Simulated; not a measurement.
## VRu (Pm-3m): Grüneisen parameters

Does VRu (Pm-3m) expand much on heating, by its phonons?

Calculated with an electronic-structure code; DFT PBEsol, scalar-relativistic, plane waves, PAW; PAW set soft_1.

### 1. Starting point

Symmetry: Pm-3m, No. 221, cubic system. The conventional cell has a = 2.971 Å, b = 2.971 Å, c = 2.971 Å, α = 90.00°, β = 90.00°, γ = 90.00°. V has 8 Ru at 2.57 Å nearest. Nearest to Ru lie 8 V at 2.57 Å. Farther neighbours are not listed.

### 2. Phonons on a q mesh

The cell comes from relaxations at this level that are not shown. Stability and thermal properties need the whole zone. Linear response on a 4×4×4 q mesh gives force constants as far as a supercell of that size would.

input.yaml

```yaml
crystal:
  lattice:
    - [2.9712170202, 0.0, 0.0]
    - [0.0, 2.9712170202, 0.0]
    - [0.0, 0.0, 2.9712170202]
  atoms:
    - { symbol: V, position: [0.5, 0.5, 0.5] }
    - { symbol: Ru, position: [0.0, 0.0, 0.0] }
kpoints:
  mp_grid: { grid: [16, 16, 16] }
hamiltonian:
  xc: pbesol
  pseudopotentials: { kind: paw, paw: { folder: soft_1 }, xc_functional: pbe }
scf:
  occupations: { method: gaussian, width: 0.15 }
output:
  eigenvalues: true
phonons:
  method: dfpt
  qmesh: [4, 4, 4]
  temperatures: { t_max: 1000, t_step: 50 }
  qpath:
    path:
      - [[0.0, 0.0, 0.0], [0.0, 0.5, 0.0], [0.5, 0.5, 0.0], [0.0, 0.0, 0.0], [0.5, 0.5, 0.5], [0.0, 0.5, 0.0]]
      - [[0.5, 0.5, 0.5], [0.5, 0.5, 0.0]]
    npoints: 10
```

Launch:

```sh
$ dft run input.yaml --threads 4 --pin off --max-ram 10240MiB --backend cpu --events-out ev --progress --plain --runs-dir out
```

Numbers of over 12 decimals in the logs are rounded to 6 here.

Log:

```text
Engine: dft, aarch64-unknown-linux-gnu
Pseudopotentials: kind: paw
Pseudopotential: V, paw, valence charge 13, recommended cutoff 420 eV (normal), soft_1/V.paw
Pseudopotential: Ru, paw, valence charge 16, recommended cutoff 420 eV (normal), soft_1/Ru.paw
Functional definition: PBEsol
  exchange = pbesol_x
  correlation = pbesol_c
Crystal: 2 atoms, lattice volume = 26.230 Å³
Basis set: ecut = 420 eV, 485 PW (Γ), exchange–correlation on 40×40×40 points (8 copies of the dense FFT grid, shifted against one another)
Bands: 19, of which v1, the nominal top of the filled ones, is band 15 counted from 1 (14 counted from 0)
Symmetry: 48 space group operations
k-points: 165 of 4096
Non-local potential: V, projectors of the file, l = 0: 3, l = 1: 2, l = 2: 3, l = 3: 1
Non-local potential: Ru, projectors of the file, l = 0: 3, l = 1: 2, l = 2: 2, l = 3: 1
PAW form: soft (Blöchl's): semilocal exchange-correlation on the pseudo side does not see the compensation charge
PAW frozen core: V, regenerated for the run's functional, and the local potential with it (the file was generated under x = pbe(κ = 0.804, μ = 0.219515), c = pbe(β = 0.066725))
PAW frozen core: Ru, regenerated for the run's functional, and the local potential with it (the file was generated under x = pbe(κ = 0.804, μ = 0.219515), c = pbe(β = 0.066725))
PAW one-centre angular grid: V, 590 points (default); XC on 64 Gauss nodes
PAW one-centre angular grid: Ru, 590 points (default); XC on 64 Gauss nodes
Initial density: superposition of atomic densities (chi_scale 0.1, normalization cell, long waves kept (reshape's long-wave potential 0.00 eV rms))
Initial wavefunctions: pseudopotential atomic-orbital guess
Functional: x = pbesol(κ = 0.804, μ = 0.123457), c = pbesol(β = 0.046)
SCF iter   1: F=—  HF=-8707.684047 eV  |F-HF|=—  |Δ(HF+E_count)|=         —  Δρ=3.70e-1  dr2=5.68e1  ethr=3.10e-3  ⟨swp⟩=4.9  Hψ=12612  notcnv=0
preconditioner: auto → none  [metal: Δε(μ)=0.029 eV  Ē_g=4.818 eV  σ=0.150 eV  W_gap=0.11  n_scr=6 (ndim 8)  ℏωp=26.1 eV  f_vac=0.000  D(μ)=2.35/eV (n_scr^D=26)  sad-step TF]
SCF iter   2: F=—  HF=-8705.354605 eV  |F-HF|=—  |Δ(HF+E_count)|=    2.33e0  Δρ=3.17e-1  dr2=4.13e1  ethr=3.10e-3  ⟨swp⟩=2.4  Hψ=7307  notcnv=0  defer=2
SCF iter   3: F=—  HF=-8702.502394 eV  |F-HF|=—  |Δ(HF+E_count)|=    2.85e0  Δρ=5.70e-2  dr2=1.08e0  ethr=3.10e-3  ⟨swp⟩=3.0  Hψ=7144  notcnv=0  defer=2
SCF iter   4: F=—  HF=-8702.296090 eV  |F-HF|=—  |Δ(HF+E_count)|=   2.06e-1  Δρ=1.84e-2  dr2=5.68e-2  ethr=3.10e-3  ⟨swp⟩=2.7  Hψ=6544  notcnv=0  defer=2
SCF iter   5: F=—  HF=-8702.293421 eV  |F-HF|=—  |Δ(HF+E_count)|=   2.67e-3  Δρ=1.02e-2  dr2=3.71e-2  ethr=1.96e-4  ⟨swp⟩=2.0  Hψ=6286  notcnv=0  defer=1
SCF iter   6: F=—  HF=-8702.290381 eV  |F-HF|=—  |Δ(HF+E_count)|=   3.04e-3  Δρ=4.44e-3  dr2=7.69e-3  ethr=1.28e-4  ⟨swp⟩=1.0  Hψ=3141  notcnv=0  defer=1
SCF iter   7: F=—  HF=-8702.289748 eV  |F-HF|=—  |Δ(HF+E_count)|=   6.33e-4  Δρ=1.42e-3  dr2=7.82e-4  ethr=2.65e-5  ⟨swp⟩=1.0  Hψ=3135  notcnv=0  defer=1
SCF iter   8: F=—  HF=-8702.289686 eV  |F-HF|=—  |Δ(HF+E_count)|=   6.19e-5  Δρ=2.34e-4  dr2=1.91e-5  ethr=2.70e-6  ⟨swp⟩=1.1  Hψ=3147  notcnv=0  defer=1
SCF iter   9: F=—  HF=-8702.289686 eV  |F-HF|=—  |Δ(HF+E_count)|=   3.18e-7  Δρ=2.84e-5  dr2=1.43e-7  ethr=6.59e-8  ⟨swp⟩=2.1  Hψ=3792  notcnv=0  defer=1
SCF iter  10: F=—  HF=-8702.289689 eV  |F-HF|=—  |Δ(HF+E_count)|=   2.88e-6  Δρ=1.13e-5  dr2=3.53e-8  ethr=4.92e-10  ⟨swp⟩=2.4  Hψ=5271  notcnv=0  defer=2
SCF iter  11: F=—  HF=-8702.289689 eV  |F-HF|=—  |Δ(HF+E_count)|=   5.52e-9  Δρ=4.15e-7  dr2=5.94e-11  ethr=1.22e-10  ⟨swp⟩=2.3  Hψ=4262  notcnv=0  defer=2
SCF iter  12: F=-8702.289689 eV  HF=-8702.289689 eV  |F-HF|=0.00e0  |Δ(HF+E_count)|=  9.09e-12  Δρ=4.70e-8  dr2=2.29e-13  ethr=1.00e-12  ⟨swp⟩=5.2  Hψ=12282  notcnv=0
the search or the solves at the SCF's close seem to have found levels that the self-consistency loop had missed (the run counts 4). By its estimate they hold under 1e-12 electrons; where the run keeps them, the occupations were computed again with them
SCF 1 converged in 12 iterations: F = -8702.289689 eV  dr2 = 2.29e-13
  greatest PAW one-centre occupation: 1.000 electrons in one spin orbital (limit 2), on the V atom at site 0 (counted from 0), in its partial waves of l = 0
phonons: the bands overlap, so this run is a metal and interpolates without the dipole-dipole term. If the crystal is really an insulator or semiconductor, its LO-TO splitting is missing
NSCF: frozen V_eff on 165 k-points
NSCF: frozen V_eff on 405 k-points
DFPT response loops at q = (0, 0, 0) (fractional): preconditioner auto → Kerker (q_TF=auto, 2.774 Å⁻¹) (partly filled bands, converged f_vac=0.000); β = 1.00, the filter's whole step (`scf.mixing.beta` (0.50) is not read by the response loops under this deck's `scf.mixing.preconditioner`; to damp them name `kerker` or `kerker_dos`, under which they read `scf.mixing.beta`, and type it under 1.00, their step now; both keys bind the ground state too); Broyden in place of MSR1
NSCF: frozen V_eff on 2592 k-points
DFPT response loops at q = (0, 0, 0.25) (fractional): mixed as the last ones told, above
NSCF: frozen V_eff on 1458 k-points
DFPT response loops at q = (0, 0, -0.5) (fractional): mixed as the last ones told, above
NSCF: frozen V_eff on 4608 k-points
DFPT response loops at q = (0, 0.25, 0.25) (fractional): mixed as the last ones told, above
NSCF: frozen V_eff on 2592 k-points
DFPT response loops at q = (0, 0.25, -0.5) (fractional): mixed as the last ones told, above
NSCF: frozen V_eff on 1458 k-points
DFPT response loops at q = (0, -0.5, -0.5) (fractional): mixed as the last ones told, above
NSCF: frozen V_eff on 4352 k-points
DFPT response loops at q = (0.25, 0.25, 0.25) (fractional): mixed as the last ones told, above
NSCF: frozen V_eff on 4608 k-points
DFPT response loops at q = (0.25, 0.25, -0.5) (fractional): mixed as the last ones told, above
NSCF: frozen V_eff on 2592 k-points
DFPT response loops at q = (0.25, -0.5, -0.5) (fractional): mixed as the last ones told, above
NSCF: frozen V_eff on 810 k-points
DFPT response loops at q = (-0.5, -0.5, -0.5) (fractional): mixed as the last ones told, above
SCF converged after 12 iterations
Free energy (F): -8702.289689 eV
Harris-Foulkes:  -8702.289689 eV  (|F-HF|=0.00e0)
Internal energy: -8702.255113 eV  (E = F + TS)
E sigma→0 (E₀):  -8702.272401 eV
Entropy (-TS):   -0.034576 eV (-17.288 meV/atom)
Fermi energy:    21.266056 eV
--- Per-component energies (eV) ---
  E_band       = -193.712447
  E_kinetic    = 756.649519
  E_local      = -2216.770153  (includes V_loc(G=0)·N_el)
  E_nonlocal   = 496.448720
  E_hartree    = 813.983018
  E_xc         = -284.380005
  E_vxc        = -361.033742  (∫ρ·V_xc dr)
  E_paw        = -4538.194826  (= ΣΔE_a)
  E_vpaw       = -496.974446  (= ΣTr[D̂ρ^β])
  E_aug_tail   = 0.001614  (compensation charges beyond the density's cutoff)
  E_ewald      = -3730.395977
  E_core_change = 0.402976  (= ΣΔE_core)
  E_smearing   = -0.034576  (= −TS)
  E_closure    = 0.000000  (closes the sum)
  Σ components = -8702.289689   (vs F -8702.289689, Δ=0.00e0)
--- Band table (eV; the first three rows and the last of 165) ---
  k-point 0: bands = [... 11 lower, 19.0792, 19.0792, 19.0792, 21.9167, 21.9167, 23.5880, 23.5880, 23.5880]
  k-point 1: bands = [... 11 lower, 19.0675, 19.0675, 19.1103, 21.8403, 21.9446, 23.4397, 23.4397, 23.5415]
  k-point 2: bands = [... 11 lower, 19.0358, 19.0358, 19.2025, 21.6186, 22.0259, 23.0550, 23.0550, 23.4058]
  k-point 164: bands = [... 11 lower, 19.0136, 19.0136, 19.0136, 21.5618, 21.5618, 22.9113, 22.9113, 30.9428]
--- Phonons (Γ-DFPT): 2 representative perturbations + reference (Σ response iterations 6) ---
  ASR residual: 1.876e-5 → 0.000e0 eV/Å²; symmetrization residual: 1.135e-5 eV/Å²
  ASR residual per site (eV/Å²): 4.95e-6 1.88e-5
  Γ frequencies (cm⁻¹): 0.00 0.00 0.00 90.34 90.34 90.34
--- Phonons (arbitrary-q DFPT): 10 irreducible q on the 4×4×4 mesh ---
  q = [0.0000, 0.0000, 0.0000] (star 1, of the zone-centre solve; hermiticity 2.23e-5, symmetrization 1.25e-11): -0.00 0.00 0.00 90.34 90.34 90.34
  q = [0.0000, 0.0000, 0.2500] (star 6, 4 solved perturbations in 4032 linear systems a pass and spin channel, the states on 1296 of 4096 k-point pairs; hermiticity 2.33e-6, symmetrization 1.26e-12): 83.66 83.66 131.27 162.43 162.43 214.05
  q = [0.0000, 0.0000, -0.5000] (star 3, 4 solved perturbations in 2268 linear systems a pass and spin channel, the states on 729 of 4096 k-point pairs; hermiticity 2.93e-8, symmetrization 9.31e-9): 103.43 103.43 173.41 198.04 198.04 241.87
  q = [0.0000, 0.2500, 0.2500] (star 12, 4 solved perturbations in 7056 linear systems a pass and spin channel, the states on 2304 of 4096 k-point pairs; hermiticity 3.56e-6, symmetrization 4.87e-13): 33.38 78.03 100.46 144.77 216.23 223.01
  q = [0.0000, 0.2500, -0.5000] (star 12, 6 solved perturbations on 1296 of 4096 k-point pairs; hermiticity 1.82e-6, symmetrization 2.77e-7): 22.84 60.15 105.83 173.63 251.54 264.97
  q = [0.0000, -0.5000, -0.5000] (star 3, 4 solved perturbations in 2268 linear systems a pass and spin channel, the states on 729 of 4096 k-point pairs; hermiticity 2.30e-7, symmetrization 1.01e-11): 57.62 57.62 81.58 142.66 270.66 270.66
  q = [0.2500, 0.2500, 0.2500] (star 8, 2 solved perturbations on 2176 of 4096 k-point pairs; hermiticity 2.07e-6, symmetrization 3.08e-13): -72.28 87.43 87.43 220.09 220.09 222.45
  q = [0.2500, 0.2500, -0.5000] (star 12, 4 solved perturbations in 7056 linear systems a pass and spin channel, the states on 2304 of 4096 k-point pairs; hermiticity 9.96e-7, symmetrization 8.26e-8): -26.20 62.58 145.02 206.29 229.09 243.84
  q = [0.2500, -0.5000, -0.5000] (star 6, 4 solved perturbations in 4032 linear systems a pass and spin channel, the states on 1296 of 4096 k-point pairs; hermiticity 1.67e-6, symmetrization 4.72e-8): 118.62 118.62 144.93 188.46 252.29 252.29
  q = [-0.5000, -0.5000, -0.5000] (star 1, 2 solved perturbations on 405 of 4096 k-point pairs; hermiticity 4.91e-9, symmetrization 2.46e-9): 187.39 187.39 187.39 191.00 191.00 191.00
  sum rule: each row above includes the acoustic sum rule's correction from the zone centre's row sums; it moved no ω² by more than (0.22 cm⁻¹)²
  mesh force constants: q→R imaginary residual 4.65e-18; ASR residual 1.876e-5 → 0.000e0 eV/Å²; symmetrization residual 4.441e-15 eV/Å²
  interpolated dispersion: 62 rows × 6 modes
  density of states and harmonic sums: on the 24×24×24 q-mesh, interpolated from the force constants of a 4×4×4 supercell (no non-analytic term)
  largest difference from the sums on the solved wave vectors: F 1.98e-2 eV, S 2.76e-5 and C_V 7.84e-6 eV/K
  zero-point energy: 0.054475 eV/cell   skipped modes (ω ≤ 0): 105, of them read as no rigid motion or as one in doubt: 102 (2.691e-1 modes/cell left out, lowest -72.28 cm⁻¹)   left out of the sums: 4.49e-2 of the cell's modes: C_V's classical limit lies that fraction below 3 k_B per atom; for a crystal, a wire or a layer, F and S can be off by more, and a phonons.interpolated_qmesh denser along its periods is the remedy for the sampling
```

Wall time 7.6 min (4 threads of Arm Neoverse V1, shared host); peak memory 3.1 GiB; 29 min of CPU time.

Numbers from this step:

| Item | Value |
| --- | --- |
| volume per atom | 13.12 Å³ |
| gap on the k-mesh | 0 eV |
| sum-rule residual before enforcement | 1.88e-5 eV/Å² |
| lowest frequency on the path | -72.28 cm⁻¹ |
| point group | m-3m |
| highest frequency on the path or at a solved wavevector | 270.7 cm⁻¹ |
| highest optical mode at the zone centre (no LO-TO term) | 90.34 cm⁻¹ |
| lowest optical zone-centre mode | 90.34 cm⁻¹ |
| lowest mode on the q mesh (acoustic modes at Γ apart) | -72.28 cm⁻¹ |

Frequencies (cm⁻¹) solved at each irreducible wavevector; negative means imaginary. Frequencies by wavevector, by row:

```csv
q in reciprocal lattice units,star,mode 1,mode 2,mode 3,mode 4,mode 5,mode 6
0 0 0,1,0,0,0,90.3,90.3,90.3
0 0 0.25,6,83.7,83.7,131.3,162.4,162.4,214.1
0 0 -0.5,3,103.4,103.4,173.4,198,198,241.9
0 0.25 0.25,12,33.4,78,100.5,144.8,216.2,223
0 0.25 -0.5,12,22.8,60.1,105.8,173.6,251.5,265
0 -0.5 -0.5,3,57.6,57.6,81.6,142.7,270.7,270.7
0.25 0.25 0.25,8,-72.3,87.4,87.4,220.1,220.1,222.4
0.25 0.25 -0.5,12,-26.2,62.6,145,206.3,229.1,243.8
0.25 -0.5 -0.5,6,118.6,118.6,144.9,188.5,252.3,252.3
-0.5 -0.5 -0.5,1,187.4,187.4,187.4,191,191,191
```

Symmetry leaves 10 wavevectors to solve. The lowest mode among them, the acoustic zeros apart, lies at q = (0.25, 0.25, 0.25) and is imaginary, 72.3i cm⁻¹, so the energy falls along it.

### 3. Relaxing at another volume, volume ratio 0.97

The volume is scaled by 0.97 and held; symmetry leaves nothing to relax, so this is a single point. The modes can then be followed against volume.

input.yaml, the sections that differ from step 2:

```yaml
crystal:
  lattice:
    - [2.941202675, 0.0, 0.0]
    - [0.0, 2.941202675, 0.0]
    - [0.0, 0.0, 2.941202675]
  atoms:
    - { symbol: V, position: [0.5, 0.5, 0.5] }
    - { symbol: Ru, position: [0.0, 0.0, 0.0] }
output:
  forces: true
  stress: true
  eigenvalues: true
# kpoints, hamiltonian, scf: as in step 2
# phonons: removed
```

Log:

```text
[...]
Crystal: 2 atoms, lattice volume = 25.443 Å³
Basis set: ecut = 420 eV, 485 PW (Γ), exchange–correlation on 40×40×40 points (8 copies of the dense FFT grid, shifted against one another)
Bands: 19, of which v1, the nominal top of the filled ones, is band 15 counted from 1 (14 counted from 0)
Symmetry: 48 space group operations
[...]
k-points: 165 of 4096
[...]
--- Band table (eV; the first three rows and the last of 165) ---
  k-point 0: bands = [... 11 lower, 19.7747, 19.7747, 19.7747, 22.7227, 22.7227, 24.4779, 24.4779, 24.4779]
  k-point 1: bands = [... 11 lower, 19.7625, 19.7625, 19.8071, 22.6416, 22.7523, 24.3221, 24.3221, 24.4289]
  k-point 2: bands = [... 11 lower, 19.7297, 19.7297, 19.9031, 22.4065, 22.8383, 23.9177, 23.9177, 24.2857]
  k-point 164: bands = [... 11 lower, 19.7188, 19.7188, 19.7188, 22.3790, 22.3790, 23.7641, 23.7641, 31.9862]
[key lines of the parts left out:]
SCF converged after 10 iterations
Free energy (F): -8702.268255 eV
Fermi energy:    22.045912 eV
P = ⅓ Tr σ = 8.9628 GPa (89.628 kbar)
```

Wall time 1.8 s (4 threads); peak memory 0.38 GiB; 6.1 s of CPU time.

Numbers from this step:

- pressure: 8.963 GPa
- volume per atom: 12.72 Å³

The run ends at a pressure of 8.96 GPa.

### 4. Phonons at the other volume, volume ratio 0.97

The phonons are repeated at this volume on the same k and q meshes.

input.yaml, the sections that differ from step 3:

```yaml
output:
  eigenvalues: true
phonons:
  method: dfpt
  qmesh: [4, 4, 4]
  temperatures: { t_max: 1000, t_step: 50 }
  qpath:
    path:
      - [[0.0, 0.0, 0.0], [0.0, 0.5, 0.0], [0.5, 0.5, 0.0], [0.0, 0.0, 0.0], [0.5, 0.5, 0.5], [0.0, 0.5, 0.0]]
      - [[0.5, 0.5, 0.5], [0.5, 0.5, 0.0]]
    npoints: 10
# crystal, kpoints, hamiltonian, scf: as in step 3
```

Log:

```text
[...]
Crystal: 2 atoms, lattice volume = 25.443 Å³
Basis set: ecut = 420 eV, 485 PW (Γ), exchange–correlation on 40×40×40 points (8 copies of the dense FFT grid, shifted against one another)
Bands: 19, of which v1, the nominal top of the filled ones, is band 15 counted from 1 (14 counted from 0)
Symmetry: 48 space group operations
k-points: 165 of 4096
[...]
SCF iter   1: F=—  HF=-8707.526260 eV  |F-HF|=—  |Δ(HF+E_count)|=         —  Δρ=3.67e-1  dr2=5.36e1  ethr=3.10e-3  ⟨swp⟩=5.0  Hψ=12492  notcnv=0
[...]
SCF iter  12: F=-8702.268255 eV  HF=-8702.268255 eV  |F-HF|=0.00e0  |Δ(HF+E_count)|=  5.46e-12  Δρ=3.34e-8  dr2=1.68e-13  ethr=1.00e-12  ⟨swp⟩=5.2  Hψ=12312  notcnv=0
[...]
SCF 1 converged in 12 iterations: F = -8702.268255 eV  dr2 = 1.68e-13
[...]
NSCF: frozen V_eff on 165 k-points
[...]
SCF converged after 12 iterations
Free energy (F): -8702.268255 eV
[...]
Internal energy: -8702.235357 eV  (E = F + TS)
E sigma→0 (E₀):  -8702.251806 eV
Entropy (-TS):   -0.032898 eV (-16.449 meV/atom)
Fermi energy:    22.045859 eV
[...]
--- Band table (eV; the first three rows and the last of 165) ---
  k-point 0: bands = [... 11 lower, 19.7747, 19.7747, 19.7747, 22.7226, 22.7226, 24.4779, 24.4779, 24.4779]
  k-point 1: bands = [... 11 lower, 19.7625, 19.7625, 19.8071, 22.6416, 22.7523, 24.3220, 24.3220, 24.4288]
  k-point 2: bands = [... 11 lower, 19.7297, 19.7297, 19.9031, 22.4064, 22.8383, 23.9176, 23.9176, 24.2856]
  k-point 164: bands = [... 11 lower, 19.7188, 19.7188, 19.7188, 22.3790, 22.3790, 23.7640, 23.7640, 31.9862]
[...]
ASR residual: 1.082e-5 → 0.000e0 eV/Å²; symmetrization residual: 1.012e-5 eV/Å²
  ASR residual per site (eV/Å²): 2.35e-6 1.08e-5
  Γ frequencies (cm⁻¹): 0.00 0.00 0.00 118.14 118.14 118.14
--- Phonons (arbitrary-q DFPT): 10 irreducible q on the 4×4×4 mesh ---
[...]
interpolated dispersion: 62 rows × 6 modes
[...]
```

Run time: 7.4 min. Hardware: 4 threads; peak memory 3 GiB.

This step gave:

```
sum-rule residual before enforcement                    : 1.08e-5 eV/Å²
lowest frequency on the path                            : -62.95 cm⁻¹
highest frequency on the path or at a solved wavevector : 293.1 cm⁻¹
highest optical mode at the zone centre (no LO-TO term) : 118.1 cm⁻¹
lowest optical zone-centre mode                         : 118.1 cm⁻¹
lowest mode on the q mesh (acoustic modes at Γ apart)   : -62.95 cm⁻¹
```

Frequencies (cm⁻¹) solved at each irreducible wavevector; negative means imaginary. Frequencies by wavevector, by row:

```csv
q in reciprocal lattice units,star,mode 1,mode 2,mode 3,mode 4,mode 5,mode 6
0 0 0,1,0,0,0,118.1,118.1,118.1
0 0 0.25,6,90.1,90.1,143.2,178,178,230.2
0 0 -0.5,3,116.6,116.6,189.7,209.2,209.2,255.4
0 0.25 0.25,12,41.2,92.8,110.8,158.9,236.7,237.8
0 0.25 -0.5,12,42,70.1,118.9,186.5,270.9,283.8
0 -0.5 -0.5,3,69.5,69.5,97.8,157.9,293.1,293.1
0.25 0.25 0.25,8,-63,96.5,96.5,238.3,238.3,240
0.25 0.25 -0.5,12,28.1,73.5,159.8,219.5,249.3,263.1
0.25 -0.5 -0.5,6,128.4,128.4,160.3,203.7,272.4,272.4
-0.5 -0.5 -0.5,1,202.2,202.2,202.2,205.7,205.7,205.7
```

The highest optical mode at the zone centre (no LO-TO term) is 118.1 cm⁻¹, +27.8 cm⁻¹ against the base run.

### 5. Relaxing at another volume, volume ratio 1.03

The volume is scaled by 1.03 and held; symmetry leaves nothing to relax, so this is a single point. The modes can then be followed against volume.

input.yaml, the sections that differ from step 4:

```yaml
crystal:
  lattice:
    - [3.0006369238, 0.0, 0.0]
    - [0.0, 3.0006369238, 0.0]
    - [0.0, 0.0, 3.0006369238]
  atoms:
    - { symbol: V, position: [0.5, 0.5, 0.5] }
    - { symbol: Ru, position: [0.0, 0.0, 0.0] }
output:
  forces: true
  stress: true
  eigenvalues: true
# kpoints, hamiltonian, scf: as in step 4
# phonons: removed
```

Log:

```text
[...]
Crystal: 2 atoms, lattice volume = 27.017 Å³
Basis set: ecut = 420 eV, 515 PW (Γ), exchange–correlation on 48×48×48 points (8 copies of the dense FFT grid, shifted against one another)
Bands: 19, of which v1, the nominal top of the filled ones, is band 15 counted from 1 (14 counted from 0)
Symmetry: 48 space group operations
[...]
k-points: 165 of 4096
[...]
--- Band table (eV; the first three rows and the last of 165) ---
  k-point 0: bands = [... 11 lower, 18.4220, 18.4220, 18.4220, 21.1552, 21.1552, 22.7486, 22.7486, 22.7486]
  k-point 1: bands = [... 11 lower, 18.4107, 18.4107, 18.4519, 21.0832, 21.1817, 22.6079, 22.6079, 22.7045]
  k-point 2: bands = [... 11 lower, 18.3801, 18.3801, 18.5406, 20.8738, 21.2584, 22.2413, 22.2413, 22.5757]
  k-point 164: bands = [... 11 lower, 18.3483, 18.3483, 18.3483, 20.7917, 20.7917, 22.1059, 22.1059, 29.9522]
[key lines of the parts left out:]
SCF converged after 10 iterations
Free energy (F): -8702.270477 eV
Fermi energy:    20.529231 eV
P = ⅓ Tr σ = -7.6083 GPa (-76.083 kbar)
```

Run time: 2 s. Hardware: 4 threads; peak memory 0.38 GiB; 7.3 s of CPU time.

This step gave:

```
pressure        : -7.608 GPa
volume per atom : 13.51 Å³
```

The run ends at a pressure of -7.61 GPa.

(Continued in part 2 of 2.)

[Logs are printed without paths, hosts, clocks, repeated set-up lines and the standing remarks that a program may print on its own settings, such as how far it seeks lower states.]

[Hosts, paths, dates, database ids (printed as entryN), source tags and the programs' standing remarks are cut or masked in the printed files.]
